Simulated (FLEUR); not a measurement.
## Collinear magnetic orders of NdSbTe with FLEUR

Does NdSbTe prefer parallel or opposed moments?

Calculated with FLEUR MaX-R8.1; PBE with U = 6 eV on Nd f; all-electron FLAPW, Dirac cores, scalar-relativistic bands.

This is a report of a sequence of runs, with most program output left out.

## 1. Set-up

It takes space group P4/nmm (No. 129, tetragonal). The conventional cell has a = 4.343 Å, b = 4.343 Å, c = 9.599 Å, α = 90.00°, β = 90.00°, γ = 90.00°. Nd has 5 Te at 3.22 to 3.36 Å and 4 Sb at 3.42 Å nearest. Nearest to Sb lie 4 Sb at 3.07 Å and 4 Nd at 3.42 Å. Te has 5 Nd at 3.22 to 3.36 Å nearest. Farther neighbours and most contacts between anions are not listed.

Structure file:

```xyz
6
Lattice="4.3426 0.0000 0.0000 0.0000 4.3426 0.0000 0.0000 0.0000 9.5988" Properties=species:S:1:pos:R:3 pbc="T T T"
Nd    0.0000    2.1713    6.9618
Nd    2.1713    0.0000    2.6370
Sb    0.0000    0.0000    0.0000
Sb    2.1713    2.1713    0.0000
Te    0.0000    2.1713    3.6025
Te    2.1713    0.0000    5.9963
```

The cell comes from a database of computed structures and need not be the stable phase.

## 2. Order 1, typed as ferro ++

The parallel start comes first: it shows whether parallel moments hold. The U counters the self-interaction that shrinks the moments of a localised shell.

The file n_mmp_mat seeds the f occupations with whole cubic orbitals by Hund's first rule, so that the U acts from the first pass. inpgen writes inp.xml from crystal.txt; cutoffs, mixing, functional, smearing and local orbitals are then set in the file. The k list default-1 (kpts.xml, not shown) is a Γ-centred 6×6×4 mesh; where the ranks do not divide the number of points, some are split in two of half the weight.

Input file inp.xml:

```
<?xml version="1.0" encoding="UTF-8" standalone="no"?>
<fleurInput fleurInputVersion="0.39">
   <comment>
      NdSbTe
   </comment>
   <calculationSetup>
      <cutoffs Kmax="3.6" Gmax="10.8" GmaxXC="10.8" numbands="0"/>
      <scfLoop itmax="120" minDistance="0.0001" maxIterBroyd="15" imix="Anderson" alpha="0.05" precondParam="0.0" spinf="2.0" sdNocoIR="T"/>
      <coreElectrons ctail="T" frcor="F" kcrel="0" coretail_lmax="0"/>
      <xcFunctional name="pbe" relativisticCorrections="F"/>
      <magnetism jspins="2"/>
      <soc l_soc="F" theta="0.0" phi="0.0" spav="F"/>
      <expertModes spex="0" secvar="F"/>
      <geometryOptimization l_f="F" forcealpha="1.0" forcemix="BFGS" epsdisp="0.00001" epsforce="0.00001"/>
      <ldaU l_linMix="F" mixParam="0.05" spinf="1.0"/>
   </calculationSetup>
   <cell>
      <bzIntegration valenceElectrons="90.0" mode="hist" fermiSmearingEnergy="0.00183747">
         <kPointListSelection listName="default-1"/>
         <xi:include xmlns:xi="http://www.w3.org/2001/XInclude" href="kpts.xml"> </xi:include>
      </bzIntegration>
      <xi:include xmlns:xi="http://www.w3.org/2001/XInclude" href="sym.xml"> </xi:include>
      <bulkLattice scale="1.0">
         <bravaisMatrix>
            <row-1>    8.2062505725266153     0.0000000000000000     0.0000000000000000</row-1>
            <row-2>    0.0000000000000000     8.2062505725266153     0.0000000000000000</row-2>
            <row-3>    0.0000000000000000     0.0000000000000000    18.1390392898619908</row-3>
         </bravaisMatrix>
      </bulkLattice>
   </cell>
   <atomSpecies>
      <species name="Neodymium 3.000" element="Nd" atomicNumber="60">
         <mtSphere radius="2.8" gridPoints="925" logIncrement="0.014"/>
         <atomicCutoffs lmax="10" lnonsphr="8"/>
         <electronConfig flipSpins="F">
            <coreConfig>(1s1/2) (2s1/2) (2p1/2) (2p3/2) (3s1/2) (3p1/2) (3p3/2) (4s1/2) (3d3/2) (3d5/2) (4p1/2) (4p3/2) (4d3/2) (4d5/2)</coreConfig>
            <valenceConfig>(5s1/2) (5p1/2) (5p3/2) (6s1/2) (4f5/2) (4f7/2)</valenceConfig>
            <stateOccupation state="(4f5/2)" spinUp="1.2142857142857" spinDown="0.5"/>
            <stateOccupation state="(4f7/2)" spinUp="2.2857142857143" spinDown="0.0"/>
         </electronConfig>
         <energyParameters s="6" p="6" d="5" f="4"/>
         <ldaU l="3" U="6.0" J="0.0" l_amf="F"/>
         <lo type="SCLO" l="0" n="5" eDeriv="0"/>
         <lo type="SCLO" l="1" n="5" eDeriv="0"/>
      </species>
      <species name="Antimony (Sb)" element="Sb" atomicNumber="51">
         <mtSphere radius="2.8" gridPoints="925" logIncrement="0.014"/>
         <atomicCutoffs lmax="10" lnonsphr="8"/>
         <electronConfig flipSpins="F">
            <coreConfig>(1s1/2) (2s1/2) (2p1/2) (2p3/2) (3s1/2) (3p1/2) (3p3/2) (4s1/2) (3d3/2) (3d5/2) (4p1/2) (4p3/2)</coreConfig>
            <valenceConfig>(5s1/2) (4d3/2) (4d5/2) (5p1/2) (5p3/2)</valenceConfig>
            <stateOccupation state="(5p1/2)" spinUp="0.500000" spinDown="0.500000"/>
            <stateOccupation state="(5p3/2)" spinUp="1.000000" spinDown="1.000000"/>
         </electronConfig>
         <energyParameters s="5" p="5" d="5" f="4"/>
         <lo type="SCLO" l="2" n="4" eDeriv="0"/>
      </species>
      <species name="Tellurium (Te)" element="Te" atomicNumber="52">
         <mtSphere radius="2.8" gridPoints="925" logIncrement="0.014"/>
         <atomicCutoffs lmax="10" lnonsphr="8"/>
         <electronConfig flipSpins="F">
            <coreConfig>(1s1/2) (2s1/2) (2p1/2) (2p3/2) (3s1/2) (3p1/2) (3p3/2) (4s1/2) (3d3/2) (3d5/2) (4p1/2) (4p3/2)</coreConfig>
            <valenceConfig>(5s1/2) (4d3/2) (4d5/2) (5p1/2) (5p3/2)</valenceConfig>
            <stateOccupation state="(5p1/2)" spinUp="0.666667" spinDown="0.666667"/>
            <stateOccupation state="(5p3/2)" spinUp="1.333333" spinDown="1.333333"/>
         </electronConfig>
         <energyParameters s="5" p="5" d="5" f="4"/>
         <lo type="SCLO" l="2" n="4" eDeriv="0"/>
      </species>
   </atomSpecies>
   <atomGroups>
      <atomGroup species="Neodymium 3.000">
         <relPos label="                   1">-1.000/4.000 1.000/4.000 -.2747212500</relPos>
         <relPos label="                   2">1.000/4.000 -1.000/4.000 .2747212500</relPos>
         <force calculate="T" relaxXYZ="TTT"/>
      </atomGroup>
      <atomGroup species="Antimony (Sb)">
         <relPos label="                   3">-1.000/4.000 -1.000/4.000 .0000000000</relPos>
         <relPos label="                   4">1.000/4.000 1.000/4.000 .0000000000</relPos>
         <force calculate="T" relaxXYZ="TTT"/>
      </atomGroup>
      <atomGroup species="Tellurium (Te)">
         <relPos label="                   5">-1.000/4.000 1.000/4.000 .3753102700</relPos>
         <relPos label="                   6">1.000/4.000 -1.000/4.000 -.3753102700</relPos>
         <force calculate="T" relaxXYZ="TTT"/>
      </atomGroup>
   </atomGroups>
   <output dos="F" band="F" slice="F">
      <bandDOS minEnergy="-.5*Htr" maxEnergy="0.5*Htr" sigma="0.015" storeEVData="T"/>
      <plotting iplot="0" polar="F">
         <plot TwoD="T" vec1="  1.0  0.0  0.0" vec2="  0.0  1.0  0.0" vec3="  0.0  0.0  1.0" zero="  0.0  0.0  0.0" file="plot"/>
      </plotting>
      <moessbauerParams electricFieldGradient="F" isomerShift="F" coreHyperfine="F" valenceHyperfine="F"/>
   </output>
</fleurInput>
```

Input file crystal.txt:

```
NdSbTe
&input film=F cartesian=F /
4.34256079000  0.00000000000  0.00000000000
0.00000000000  4.34256079000  0.00000000000
0.00000000000  0.00000000000  9.59876622000
1.8897261246
1.0 1.0 1.0

6
60 0.00000000000  0.50000000000  0.72527875000 : 3.000
60 0.50000000000  0.00000000000  0.27472125000 : 3.000
51 0.00000000000  0.00000000000  0.00000000000
51 0.50000000000  0.50000000000  0.00000000000
52 0.00000000000  0.50000000000  0.37531027000
52 0.50000000000  0.00000000000  0.62468973000

&kpt div1=6 div2=6 div3=4 gamma=T /
```

The run is started by

```
OMP_NUM_THREADS=1 inpgen -f crystal.txt > inpgen.log  # inp.xml is then edited as shown
OMP_NUM_THREADS=1 mpirun -n 4 fleur_MPI > fleur.log
```

Wall time 5.2 min (4 MPI ranks of Arm Neoverse V1, shared host); peak memory 0.53 GiB.

Spin moment in the muffin-tin sphere by atom:

```
atom  spin moment in the muffin-tin sphere (μB)
 Nd1                                       3.03
 Nd2                                       3.03
 Sb3                                      -0.02
 Sb4                                      -0.02
 Te5                                      -0.04
 Te6                                      -0.04
```

This step gave:

```yaml
free_energy: -1246864.9594 eV
program_s_band_gap_on_this_mesh_in_a_metal_only_a_level_spacing: 0.04004 eV
magnetization: 6.007 μB
final_state: ferromagnetic
```

After 33 cycles the largest moment stands at 3.03 μB.

## 3. Order 2, typed as antiferro +-

Another pattern of signs weighs the neighbour shells otherwise.

Changes to inp.xml since step 2:

```diff
@@ -45,2 +45,16 @@
       </species>
+      <species name="Neodymium -3.000" element="Nd" atomicNumber="60">
+         <mtSphere radius="2.8" gridPoints="925" logIncrement="0.014"/>
+         <atomicCutoffs lmax="10" lnonsphr="8"/>
+         <electronConfig flipSpins="F">
+            <coreConfig>(1s1/2) (2s1/2) (2p1/2) (2p3/2) (3s1/2) (3p1/2) (3p3/2) (4s1/2) (3d3/2) (3d5/2) (4p1/2) (4p3/2) (4d3/2) (4d5/2)</coreConfig>
+            <valenceConfig>(5s1/2) (5p1/2) (5p3/2) (6s1/2) (4f5/2) (4f7/2)</valenceConfig>
+            <stateOccupation state="(4f5/2)" spinUp="0.5" spinDown="1.2142857142857"/>
+            <stateOccupation state="(4f7/2)" spinUp="0.0" spinDown="2.2857142857143"/>
+         </electronConfig>
+         <energyParameters s="6" p="6" d="5" f="4"/>
+         <ldaU l="3" U="6.0" J="0.0" l_amf="F"/>
+         <lo type="SCLO" l="0" n="5" eDeriv="0"/>
+         <lo type="SCLO" l="1" n="5" eDeriv="0"/>
+      </species>
       <species name="Antimony (Sb)" element="Sb" atomicNumber="51">
@@ -72,4 +86,7 @@
       <atomGroup species="Neodymium 3.000">
-         <relPos label="                   1">-1.000/4.000 1.000/4.000 -.2747212500</relPos>
-         <relPos label="                   2">1.000/4.000 -1.000/4.000 .2747212500</relPos>
+         <relPos label="                   1">.0000000000 1.000/2.000 -.2747212500</relPos>
+         <force calculate="T" relaxXYZ="TTT"/>
+      </atomGroup>
+      <atomGroup species="Neodymium -3.000">
+         <relPos label="                   2">1.000/2.000 .0000000000 .2747212500</relPos>
          <force calculate="T" relaxXYZ="TTT"/>
@@ -77,4 +94,4 @@
       <atomGroup species="Antimony (Sb)">
-         <relPos label="                   3">-1.000/4.000 -1.000/4.000 .0000000000</relPos>
-         <relPos label="                   4">1.000/4.000 1.000/4.000 .0000000000</relPos>
+         <relPos label="                   3">.0000000000 .0000000000 .0000000000</relPos>
+         <relPos label="                   4">1.000/2.000 1.000/2.000 .0000000000</relPos>
          <force calculate="T" relaxXYZ="TTT"/>
@@ -82,4 +99,7 @@
       <atomGroup species="Tellurium (Te)">
-         <relPos label="                   5">-1.000/4.000 1.000/4.000 .3753102700</relPos>
-         <relPos label="                   6">1.000/4.000 -1.000/4.000 -.3753102700</relPos>
+         <relPos label="                   5">.0000000000 1.000/2.000 .3753102700</relPos>
+         <force calculate="T" relaxXYZ="TTT"/>
+      </atomGroup>
+      <atomGroup species="Tellurium (Te)">
+         <relPos label="                   6">1.000/2.000 .0000000000 -.3753102700</relPos>
          <force calculate="T" relaxXYZ="TTT"/>
```

Changes to crystal.txt since step 2:

```diff
@@ -10,3 +10,3 @@
 60 0.00000000000  0.50000000000  0.72527875000 : 3.000
-60 0.50000000000  0.00000000000  0.27472125000 : 3.000
+60 0.50000000000  0.00000000000  0.27472125000 : -3.000
 51 0.00000000000  0.00000000000  0.00000000000
```

It took 15 min on 4 MPI ranks; peak memory 0.72 GiB; 60 min of CPU time.

Spin moment in the muffin-tin sphere by atom:

```
atom  spin moment in the muffin-tin sphere (μB)
 Nd1                                       3.05
 Nd2                                      -3.05
 Sb3                                       0.00
 Sb4                                       0.00
 Te5                                       0.02
 Te6                                      -0.02
```

Numbers from this step:

```
free energy                                                       : -1246864.9619 eV
program's band gap on this mesh (in a metal only a level spacing) : 0.06408 eV
magnetization                                                     : 0 μB
final state                                                       : antiferromagnetic
```

It lies 1.21 meV a seeded atom under the first start, and its largest moment is 3.05 μB against 3.03 μB.

## 4. Ranking

Free energies are divided by the number of seeded atoms.

Orders:

```
       start        final state  typed order kept  energy over the lowest (meV a seeded atom)  largest sphere moment (μB)  net moment (μB a primitive cell)  mesh matched  CPU time (s)
    ferro ++      ferromagnetic               yes                                        1.21                       3.035                             6.007           yes          1255
antiferro +-  antiferromagnetic               yes                                           0                       3.048                                 0           yes          3629
```

## 5. Spin–orbit coupling, moments along [001]

Spin–orbit coupling ties the spins to the lattice and lets orbital moments form.

A new self-consistent run of the start antiferro +-, with the moments along z. Here n_mmp_mat seeds f states of whole m by Hund's three rules.

Changes to inp.xml since step 2:

```diff
@@ -6,3 +6,3 @@
    <calculationSetup>
-      <cutoffs Kmax="3.6" Gmax="10.8" GmaxXC="10.8" numbands="0"/>
+      <cutoffs Kmax="3.6" Gmax="10.8" GmaxXC="10.8" numbands="210"/>
       <scfLoop itmax="120" minDistance="0.0001" maxIterBroyd="15" imix="Anderson" alpha="0.05" precondParam="0.0" spinf="2.0" sdNocoIR="T"/>
@@ -11,3 +11,3 @@
       <magnetism jspins="2"/>
-      <soc l_soc="F" theta="0.0" phi="0.0" spav="F"/>
+      <soc l_soc="T" theta="0.0" phi="0.0" spav="F"/>
       <expertModes spex="0" secvar="F"/>
@@ -45,2 +45,16 @@
       </species>
+      <species name="Neodymium -3.000" element="Nd" atomicNumber="60">
+         <mtSphere radius="2.8" gridPoints="925" logIncrement="0.014"/>
+         <atomicCutoffs lmax="10" lnonsphr="8"/>
+         <electronConfig flipSpins="F">
+            <coreConfig>(1s1/2) (2s1/2) (2p1/2) (2p3/2) (3s1/2) (3p1/2) (3p3/2) (4s1/2) (3d3/2) (3d5/2) (4p1/2) (4p3/2) (4d3/2) (4d5/2)</coreConfig>
+            <valenceConfig>(5s1/2) (5p1/2) (5p3/2) (6s1/2) (4f5/2) (4f7/2)</valenceConfig>
+            <stateOccupation state="(4f5/2)" spinUp="0.5" spinDown="1.2142857142857"/>
+            <stateOccupation state="(4f7/2)" spinUp="0.0" spinDown="2.2857142857143"/>
+         </electronConfig>
+         <energyParameters s="6" p="6" d="5" f="4"/>
+         <ldaU l="3" U="6.0" J="0.0" l_amf="F"/>
+         <lo type="SCLO" l="0" n="5" eDeriv="0"/>
+         <lo type="SCLO" l="1" n="5" eDeriv="0"/>
+      </species>
       <species name="Antimony (Sb)" element="Sb" atomicNumber="51">
@@ -72,4 +86,7 @@
       <atomGroup species="Neodymium 3.000">
-         <relPos label="                   1">-1.000/4.000 1.000/4.000 -.2747212500</relPos>
-         <relPos label="                   2">1.000/4.000 -1.000/4.000 .2747212500</relPos>
+         <relPos label="                   1">.0000000000 1.000/2.000 -.2747212500</relPos>
+         <force calculate="T" relaxXYZ="TTT"/>
+      </atomGroup>
+      <atomGroup species="Neodymium -3.000">
+         <relPos label="                   2">1.000/2.000 .0000000000 .2747212500</relPos>
          <force calculate="T" relaxXYZ="TTT"/>
@@ -77,4 +94,4 @@
       <atomGroup species="Antimony (Sb)">
-         <relPos label="                   3">-1.000/4.000 -1.000/4.000 .0000000000</relPos>
-         <relPos label="                   4">1.000/4.000 1.000/4.000 .0000000000</relPos>
+         <relPos label="                   3">.0000000000 .0000000000 .0000000000</relPos>
+         <relPos label="                   4">1.000/2.000 1.000/2.000 .0000000000</relPos>
          <force calculate="T" relaxXYZ="TTT"/>
@@ -82,4 +99,7 @@
       <atomGroup species="Tellurium (Te)">
-         <relPos label="                   5">-1.000/4.000 1.000/4.000 .3753102700</relPos>
-         <relPos label="                   6">1.000/4.000 -1.000/4.000 -.3753102700</relPos>
+         <relPos label="                   5">.0000000000 1.000/2.000 .3753102700</relPos>
+         <force calculate="T" relaxXYZ="TTT"/>
+      </atomGroup>
+      <atomGroup species="Tellurium (Te)">
+         <relPos label="                   6">1.000/2.000 .0000000000 -.3753102700</relPos>
          <force calculate="T" relaxXYZ="TTT"/>
```

Changes to crystal.txt since step 2:

```diff
@@ -10,3 +10,3 @@
 60 0.00000000000  0.50000000000  0.72527875000 : 3.000
-60 0.50000000000  0.00000000000  0.27472125000 : 3.000
+60 0.50000000000  0.00000000000  0.27472125000 : -3.000
 51 0.00000000000  0.00000000000  0.00000000000
@@ -16,2 +16,3 @@
 
+&soc 0.0000000 0.0000000 /
 &kpt div1=6 div2=6 div3=4 gamma=T /
```

The job ended after 1.8 h (4 MPI ranks; peak memory 1.4 GiB).

The run was cut off at its time limit.

After 111 cycles the density distance stands at 0.0052 me/bohr³, above the threshold of 0.0001.

## 6. What came out

| Property | Result |
| --- | --- |
| lowest state found | antiferromagnetic (typed antiferro +-) |
| largest site spin moment | 3.05 μB |
| next finished state | ferromagnetic, 1.21 meV a seeded atom higher |

**Reading.** The lowest state found is antiferromagnetic, reached from the start antiferro +-, with moments up to 3.05 μB. The two lowest states lie so close that the mesh, the functional or spin–orbit coupling could swap them. The self-consistent run with spin–orbit coupling gave no result. Only 2 starts were tried; other patterns of signs, canted and longer-period orders were not. Open f shells have many stationary orbital fillings, so the state need not be the lowest, and spin-only moments miss the orbital part.

[Logs and program files are shortened in this print: banners, set-up blocks, solver, clock and traceback lines can be left out without a mark of their own.]

[Logs are printed without paths, hosts, clocks, repeated set-up lines and the standing remarks that a program may print on its own settings, such as how far it seeks lower states.]

[Hosts, paths, dates, database ids (printed as entryN), source tags and the programs' standing remarks are cut or masked in the printed files.]

[Where a cell is said to come from a database of computed structures, the database is the Materials Project.]
